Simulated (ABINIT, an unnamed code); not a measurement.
# GaP (F-43m): response to strain, field and displacements, part 2 of 3

Aim: elastic and dielectric response of GaP (F-43m).

ABINIT 10.8.3; DFT LDA, scalar-relativistic, plane waves, HGH norm-conserving pseudopotentials.

So far, gap on the k-mesh (eV): step 2 (a first look) 1.58; step 5 (empty bands) 1.43. The relaxed cell has a = 5.320 Å (conventional setting).

### 6. Linear response at Γ

The derivative of the wavefunctions by k comes first, since the response to a field is built on it; then the field and the displacements that symmetry doesn't supply are solved at q = 0. Strain perturbations add the elastic and piezoelectric tensors.

It reads the wavefunctions written in step 4.

dfpt_gamma.abi reads:

```
ndtset 2

# common to the responses
getwfk_filepath "gso_WFK"
kptopt 2
nqpt 1
qpt 0.0 0.0 0.0
asr 0
chneut 0

# d/dk
rfelfd1 2
rfdir1 1 1 1
iscf1 -3
tolwfr1 1.0d-20

# displacements, field, strain
rfphon2 1
rfatpol2 1 2
rfdir2 1 1 1
rfelfd2 3
getddk2 1
rfstrs2 3
tolvrs2 1.0d-10
prtwf2 0

# basis, mesh and filling
ecut 31.0
ecutsm 3.0
ixc 7
ngkpt 6 6 6
nshiftk 4
shiftk 
    0.5 0.5 0.5
    0.5 0.0 0.0
    0.0 0.5 0.0
    0.0 0.0 0.5
istwfk *1
occopt 1
nband 4
nstep 100
diemac 9.0
prtebands 0
prtgsr 0
useylm 1

# cell and atoms
acell 3*1.0 Angstrom
rprim 
    -2.660061704 0.0 2.660061704
    0.0 2.660061704 2.660061704
    -2.660061704 2.660061704 0.0
ntypat 2
znucl 31 15
natom 2
typat 1 2
xred 
    0.0 0.0 0.0
    0.25 0.25 0.25
pp_dirpath "./pseudo"
pseudos "Ga.hgh, P.hgh"
```

The run is started by

```console
$ OMP_NUM_THREADS=1 mpirun -n 2 abinit dfpt_gamma.abi > dfpt_gamma.log
```

Numbers of over 12 decimals in the logs are rounded to 6 here.

dfpt_gamma.abo, the main output file:

```text
[banners, grids, parts of the stress and lines that vanish by symmetry left out]
- input  file    -> dfpt_gamma.abi
- output file    -> dfpt_gamma.abo
- root for input  files -> dfpt_gammai
[...]
DATASET    1 : space group F-4 3 m (#216); Bravais cF (face-center cubic)
[...]
nfft =       46656          nkpt =         432
[...]
DATASET    2 : space group F-4 3 m (#216); Bravais cF (face-center cubic)
[...]
nfft =       46656          nkpt =         432
[...]
== DATASET  1 ==================================================================
[...]
cutoff_energies: {ecut:  31.0, pawecutdg:  -1.0, }
[...]
Exchange-correlation functional for the present dataset will be:
  LDA: Perdew-Wang 92 LSD fit to Ceperley-Alder data - ixc=7
[...]
- 15.00000   5.00000     10605                znucl, zion, pspdat
[...]
Perturbation : derivative vs k along direction   1
[...]
-ETOT  1  -9.279716     -9.280E+00 1.011E+00 0.000E+00
 ETOT  2  -9.296029     -1.631E-02 3.715E-03 0.000E+00
 ETOT  3  -9.296086     -5.719E-05 5.423E-05 0.000E+00
 ETOT  4  -9.296086     -3.674E-07 6.177E-07 0.000E+00
 ETOT  5  -9.296086     -3.312E-09 8.601E-09 0.000E+00
[...]
At SCF step   12   max residual=  1.00E-20 < tolwfr=  1.00E-20 =>converged.
[...]
Perturbation : derivative vs k along direction   2
[...]
-ETOT  1  -9.279716     -9.280E+00 1.011E+00 0.000E+00
[...]
At SCF step   12   max residual=  1.00E-20 < tolwfr=  1.00E-20 =>converged.
[...]
Perturbation : derivative vs k along direction   3
[...]
-ETOT  1  -9.279716     -9.280E+00 1.011E+00 0.000E+00
[...]
At SCF step   12   max residual=  1.00E-20 < tolwfr=  1.00E-20 =>converged.
[...]
1        1       3.3651411978    0.0000000000
     1        2      -1.6825705989    0.0000000000
     1        3      -1.6825705989   -0.0000000000
     2        1      -1.6825705989    0.0000000000
     2        2       3.3651411978   -0.0000000000
     2        3       1.6825705989    0.0000000000
     3        1      -1.6825705989   -0.0000000000
     3        2       1.6825705989    0.0000000000
     3        3       3.3651411978    0.0000000000
[...]
== DATASET  2 ==================================================================
[...]
cutoff_energies: {ecut:  31.0, pawecutdg:  -1.0, }
[...]
Exchange-correlation functional for the present dataset will be:
  LDA: Perdew-Wang 92 LSD fit to Ceperley-Alder data - ixc=7
[...]
Perturbation : displacement of atom   1   along direction   1
[...]
-ETOT  1   7.013810     -3.429E+01 8.982E-02 6.367E+03
[...]
At SCF step    9       vres2   =  1.06E-12 < tolvrs=  1.00E-10 =>converged.
[...]
Perturbation : displacement of atom   2   along direction   1
[...]
-ETOT  1   38.096499283600     -1.290E+02 1.171E+00 9.797E+04
[...]
At SCF step   10       vres2   =  1.52E-12 < tolvrs=  1.00E-10 =>converged.
[...]
Perturbation : homogeneous electric field along direction   1
[...]
-ETOT  1  -201.89559273884     -2.019E+02 2.215E+01 2.805E+04
[...]
At SCF step   10       vres2   =  2.63E-12 < tolvrs=  1.00E-10 =>converged.
[...]
-ETOT  1   2.025749     -5.097E+00 2.014E+00 2.058E+03
[...]
At SCF step    9       vres2   =  3.84E-11 < tolvrs=  1.00E-10 =>converged.
[...]
-ETOT  1   2.025746     -5.097E+00 2.014E+00 2.058E+03
[...]
-ETOT  1   2.025764     -5.097E+00 2.014E+00 2.058E+03
[...]
-ETOT  1   1.402482     -3.843E+00 2.250E-01 2.127E+03
[...]
-ETOT  1   1.402632     -3.842E+00 2.250E-01 2.127E+03
[...]
At SCF step    9       vres2   =  3.50E-13 < tolvrs=  1.00E-10 =>converged.
[...]
-ETOT  1   1.402316     -3.843E+00 2.250E-01 2.127E+03
[...]
ETOT  8  0.849304     -2.051E-12 1.760E-14 1.020E-10
 ETOT  9  0.849304      1.243E-13 1.681E-16 3.452E-13
 At SCF step    9       vres2   =  3.45E-13 < tolvrs=  1.00E-10 =>converged.
[...]
Dielectric tensor, in cartesian coordinates,
[...]
1    4   1    4         9.9409263098        -0.0000000000
   1    4   2    4        -0.0000000000        -0.0000000000
   1    4   3    4        -0.0000000000        -0.0000000000
   2    4   1    4         0.0000000000        -0.0000000000
   2    4   2    4         9.9409263098        -0.0000000000
   2    4   3    4        -0.0000000000        -0.0000000000
   3    4   1    4         0.0000000000        -0.0000000000
   3    4   2    4        -0.0000000000        -0.0000000000
   3    4   3    4         9.9409263098        -0.0000000000
  Effective charges, in cartesian coordinates,
[...]
1    1   1    4         2.0184722727         0.0000000000
   2    1   1    4         0.0000000000         0.0000000000
   3    1   1    4        -0.0000000000         0.0000000000
   1    2   1    4        -2.0251275291         0.0000000000
   2    2   1    4        -0.0000000000         0.0000000000
[...]
Effective charges, in cartesian coordinates,
[...]
Rigid-atom elastic tensor , in cartesian coordinates,
[...]
Rigid-atom proper piezoelectric tensor, in cartesian coordinates,
[...]
2    4   2    6         0.0126719691         0.0000000000
   2    4   3    6         0.0000000000         0.0000000000
   3    4   1    5         0.0000000000         0.0000000000
   3    4   2    5         0.0000000000         0.0000000000
   3    4   3    5        -0.0000000000         0.0000000000
   3    4   1    6        -0.0000000000         0.0000000000
   3    4   2    6         0.0000000000         0.0000000000
   3    4   3    6         0.0126719691         0.0000000000
  Phonon wavevector (reduced coordinates) :  0.00000  0.00000  0.00000
 Phonon energies in Hartree :
[...]
Phonon frequencies in cm-1    :
-  6.880122E-01  6.880122E-01  6.880124E-01  3.694048E+02  3.694048E+02
-  3.694048E+02
  Phonon at Gamma, with non-analyticity in the
[...]
Phonon energies in Hartree :
[...]
Phonon frequencies in cm-1    :
-  6.880122E-01  6.880122E-01  7.224020E-01  3.694048E+02  3.694048E+02
-  4.019371E+02
  Phonon at Gamma, with non-analyticity in the
[...]
Phonon energies in Hartree :
[...]
Phonon frequencies in cm-1    :
-  6.880122E-01  6.880124E-01  7.224018E-01  3.694048E+02  3.694048E+02
-  4.019371E+02
  Phonon at Gamma, with non-analyticity in the
[...]
Phonon energies in Hartree :
[...]
Phonon frequencies in cm-1    :
-  6.880122E-01  6.880124E-01  7.224017E-01  3.694048E+02  3.694048E+02
-  4.019371E+02
[...]
fcart2     0.0000000000E+00  0.0000000000E+00  0.0000000000E+00
           strten2     0.0000000000E+00  0.0000000000E+00  0.0000000000E+00
================================================================================
```

Numbers from this step:

```yaml
miss_of_the_charge_sum_rule: 0.006655 e
largest_acoustic_frequency_at_the_zone_centre_before_the_sum_rule: 0.69 cm⁻¹
highest_optical_zone_centre_mode_no_lo_to_term: 369.4 cm⁻¹
lowest_optical_zone_centre_mode: 369.4 cm⁻¹
mean_high_frequency_dielectric_constant: 9.941
largest_born_charge_in_size_third_of_the_trace: 2.025 e
```

Born charge (rows field, columns displacement), before the sum rule (e), principal values of the symmetric part by kind of site:

```csv
atom,atoms with these values,low,middle,high,mean
Ga1,1,2.02,2.02,2.02,2.02
P2,1,-2.03,-2.03,-2.03,-2.03
```

In full for P2:

```
-2.03  0.00  0.00
 0.00 -2.03  0.00
 0.00  0.00 -2.03
```

High-frequency dielectric tensor:

```
9.94 0.00 0.00
0.00 9.94 0.00
0.00 0.00 9.94
```

The acoustic modes at Γ come out as far as 0.7 cm⁻¹ from zero, where they should vanish, a small numerical error; the Born charges miss their sum rule by 0.0067 e, which is good.

### 7. Zone-centre analysis

anaddb reads the merged derivatives, imposes the acoustic sum rule and charge neutrality, and adds the LO-TO term along chosen directions. Relaxed-ion constants follow from the clamped ones, the internal strain and the force constants.

anaddb.abi reads:

```
ddb_filepath "gamma_DDB"
output_file "anaddb.abo"
outdata_prefix "anaddb"
asr 1
chneut 1
enunit 2
eivec 1
nph1l 1
qph1l 0.0 0.0 0.0 1.0
dieflag 3
nph2l 3
qph2l 
    1.0 0.0 0.0 0.0
    0.0 0.0 1.0 0.0
    1.0 1.0 1.0 0.0
elaflag 3
instrflag 1
piezoflag 3
```

mrgddb.in reads:

```
gamma_DDB
merged
2
dfpt_gammao_DS2_DDB
gso_DDB
```

The run is started by

```console
$ mrgddb < mrgddb.in > mrgddb.log
$ OMP_NUM_THREADS=1 anaddb anaddb.abi > anaddb.log
```

anaddb.abo, the main output file:

```text
[banners, grids, parts of the stress and lines that vanish by symmetry left out]
-outvars_anaddb: echo values of input variables ----------------------

 Flags :
[...]
Dielectric Tensor and Effective Charges
[...]
Effective charge tensors after
[...]
Phonon wavevector (reduced coordinates) :  0.00000  0.00000  0.00000
 Phonon energies in Hartree :
[...]
Phonon energies in meV     :
-  0.000000E+00  0.000000E+00  0.000000E+00  4.580017E+01  4.580017E+01
-  4.580017E+01
 Phonon frequencies in cm-1    :
-  0.000000E+00  0.000000E+00  0.000000E+00  3.694033E+02  3.694033E+02
-  3.694033E+02
 Phonon frequencies in Thz     :
-  0.000000E+00  0.000000E+00  0.000000E+00  1.107443E+01  1.107443E+01
-  1.107443E+01
 Phonon energies in Kelvin  :
-  0.000000E+00  0.000000E+00  0.000000E+00  5.314889E+02  5.314889E+02
-  5.314889E+02
[...]
-  1  0.00000000E+00  0.00000000E+00 -2.33406096E-03
-     0.00000000E+00  0.00000000E+00  0.00000000E+00
-  2  0.00000000E+00  0.00000000E+00 -2.33406097E-03
-     0.00000000E+00  0.00000000E+00  0.00000000E+00
[...]
-  1  0.00000000E+00  2.33406096E-03  0.00000000E+00
-     0.00000000E+00  0.00000000E+00  0.00000000E+00
-  2  0.00000000E+00  2.33406097E-03  0.00000000E+00
-     0.00000000E+00  0.00000000E+00  0.00000000E+00
[...]
-  1  2.33406096E-03  0.00000000E+00  0.00000000E+00
-     0.00000000E+00  0.00000000E+00  0.00000000E+00
-  2  2.33406098E-03  0.00000000E+00  0.00000000E+00
-     0.00000000E+00  0.00000000E+00  0.00000000E+00
[...]
-  1  0.00000000E+00  0.00000000E+00 -1.55568313E-03
-     0.00000000E+00  0.00000000E+00  0.00000000E+00
-  2 -1.25841080E-07  1.37954229E-07  3.50189604E-03
-     0.00000000E+00  0.00000000E+00  0.00000000E+00
[...]
-  1  0.00000000E+00 -1.55568313E-03  0.00000000E+00
-     0.00000000E+00  0.00000000E+00  0.00000000E+00
-  2  0.00000000E+00  3.50189604E-03 -1.37954414E-07
-     0.00000000E+00  0.00000000E+00  0.00000000E+00
[...]
-  1  1.55568313E-03  0.00000000E+00  0.00000000E+00
-     0.00000000E+00  0.00000000E+00  0.00000000E+00
-  2 -3.50189604E-03  0.00000000E+00 -1.25840878E-07
-     0.00000000E+00  0.00000000E+00  0.00000000E+00
[...]
-     1          0.000000    -0.000000     0.000000     0.000000
-     2         -0.000000    -0.000000    -0.000000     0.000000
-     3         -0.000000     0.000000    -0.000000     0.000000
-     4          0.000096    -0.000105    -2.668500     2.668500
-     5          0.000004    -2.668500     0.000105     2.668500
-     6          2.668500     0.000004     0.000096     2.668500
[...]
-   1     Real    0.0000E+00  0.0000E+00  0.0000E+00  0.0000E+00  0.0000E+00  0.0000E+00  0.0000E+00
[...]
-   2     Real    0.0000E+00  0.0000E+00  0.0000E+00  0.0000E+00  0.0000E+00  0.0000E+00  0.0000E+00
[...]
-   3     Real    0.0000E+00  0.0000E+00  0.0000E+00  0.0000E+00  0.0000E+00  0.0000E+00  0.0000E+00
[...]
-   4     Real    1.3502E-13  1.6227E-13  1.0456E-04 -1.4802E-13 -3.7573E-09  4.1190E-09  1.0456E-04
[...]
-   5     Real    0.0000E+00  1.0456E-04  1.6227E-13 -1.5346E-10  0.0000E+00 -4.1190E-09  1.0456E-04
[...]
-   6     Real    1.0456E-04  0.0000E+00  1.3502E-13  1.5361E-10  3.7573E-09  0.0000E+00  1.0456E-04
[...]
Phonon at Gamma, with non-analyticity in the
[...]
Phonon energies in Hartree :
[...]
Phonon energies in meV     :
-  0.000000E+00  0.000000E+00  0.000000E+00  4.580017E+01  4.580017E+01
-  4.982878E+01
 Phonon frequencies in cm-1    :
-  0.000000E+00  0.000000E+00  0.000000E+00  3.694033E+02  3.694033E+02
-  4.018962E+02
 Phonon frequencies in Thz     :
-  0.000000E+00  0.000000E+00  0.000000E+00  1.107443E+01  1.107443E+01
-  1.204855E+01
 Phonon energies in Kelvin  :
-  0.000000E+00  0.000000E+00  0.000000E+00  5.314889E+02  5.314889E+02
-  5.782390E+02
[...]
-  1  0.00000000E+00  0.00000000E+00 -2.33406096E-03
-     0.00000000E+00  0.00000000E+00  0.00000000E+00
-  2  0.00000000E+00  0.00000000E+00 -2.33406097E-03
-     0.00000000E+00  0.00000000E+00  0.00000000E+00
[...]
Phonon at Gamma, with non-analyticity in the
[...]
Phonon energies in Hartree :
[...]
Phonon energies in meV     :
-  0.000000E+00  0.000000E+00  0.000000E+00  4.580017E+01  4.580017E+01
-  4.982878E+01
 Phonon frequencies in cm-1    :
-  0.000000E+00  0.000000E+00  0.000000E+00  3.694033E+02  3.694033E+02
-  4.018962E+02
 Phonon frequencies in Thz     :
-  0.000000E+00  0.000000E+00  0.000000E+00  1.107443E+01  1.107443E+01
-  1.204855E+01
 Phonon energies in Kelvin  :
-  0.000000E+00  0.000000E+00  0.000000E+00  5.314889E+02  5.314889E+02
-  5.782390E+02
[...]
Phonon at Gamma, with non-analyticity in the
[...]
Phonon energies in Hartree :
[...]
Phonon energies in meV     :
-  0.000000E+00  0.000000E+00  0.000000E+00  4.580017E+01  4.580017E+01
-  4.982878E+01
 Phonon frequencies in cm-1    :
-  0.000000E+00  0.000000E+00  0.000000E+00  3.694033E+02  3.694033E+02
-  4.018962E+02
 Phonon frequencies in Thz     :
-  0.000000E+00  0.000000E+00  0.000000E+00  1.107443E+01  1.107443E+01
-  1.204855E+01
 Phonon energies in Kelvin  :
-  0.000000E+00  0.000000E+00  0.000000E+00  5.314889E+02  5.314889E+02
-  5.782390E+02
[...]
-  1  0.00000000E+00 -2.33406095E-03 -2.45052383E-07
-     0.00000000E+00  0.00000000E+00  0.00000000E+00
-  2  0.00000000E+00 -2.33406096E-03 -2.45051708E-07
-     0.00000000E+00  0.00000000E+00  0.00000000E+00
[...]
-  1  2.33406097E-03  0.00000000E+00  0.00000000E+00
-     0.00000000E+00  0.00000000E+00  0.00000000E+00
-  2  2.33406098E-03  0.00000000E+00  0.00000000E+00
-     0.00000000E+00  0.00000000E+00  0.00000000E+00
[...]
-  1  2.31389319E-04  9.65933394E-04 -1.19732271E-03
-     0.00000000E+00  0.00000000E+00  0.00000000E+00
-  2 -5.20865286E-04 -2.17434917E-03  2.69521445E-03
-     0.00000000E+00  0.00000000E+00  0.00000000E+00
[...]
-  1  1.24895650E-03 -8.24867276E-04 -4.24089219E-04
-     0.00000000E+00  0.00000000E+00  0.00000000E+00
-  2 -2.81144387E-03  1.85680450E-03  9.54639364E-04
-     0.00000000E+00  0.00000000E+00  0.00000000E+00
[...]
Direction                     Dielectric constant
[...]
Elastic Tensor (clamped ion) (unit:10^2GP):
[...]
Elastic Tensor (relaxed ion) (unit:10^2GP):
[...]
Calculation of the tensor related to piezoelectric effetc
[...]
Proper piezoelectric constants (clamped ion) (unit:c/m^2)
[...]
Proper piezoelectric constants (relaxed ion) (unit:c/m^2)
[...]
0.00000000      0.12884411      0.00000000
     -0.00000000      0.00000000      0.12884411
-
```

This step gave:

```
mean static dielectric constant      : 11.77
highest mode moved by the LO-TO term : 401.9 cm⁻¹
```

No LO-TO term; unit eigenvectors of the mass-weighted matrix, from anaddb's displacements. The modes at Γ (shares of kinetic energy by element, %):

```csv
mode,frequency (cm⁻¹),symmetry,Ga %,P %
1,0.0,acoustic,69,31
2,0.0,acoustic,69,31
3,0.0,acoustic,69,31
4,369.4,T2,31,69
5,369.4,T2,31,69
6,369.4,T2,31,69
```

Displacements in mode 5 (369.4 cm⁻¹), the largest set to 1:
```
Ga1  0.00 -0.44  0.00
P2   0.00  1.00  0.00
```

Trace of the oscillator strength, degenerate modes summed. Infrared lines, with heights relative to the strongest:

```csv
position (cm⁻¹),lines merged,"IR intensity, relative"
369,3,100
```

Static dielectric tensor (ions relaxed, fixed cell):

```
11.77  0.00  0.00
 0.00 11.77  0.00
 0.00  0.00 11.77
```

The elastic and piezoelectric tensors in this log are not taken as results: a check by finite strains did not confirm the stiffness within 3 %.

The rule moves no optical mode by more than 0.1 cm⁻¹.

[end of part 2 of 3]

[Host names and launcher messages were left out of these logs when they were recorded.]

[Logs are printed without paths, hosts, clocks, repeated set-up lines and the standing remarks that a program may print on its own settings, such as how far it seeks lower states.]

[Hosts, paths, dates, database ids (printed as entryN), source tags and the programs' standing remarks are cut or masked in the printed files.]
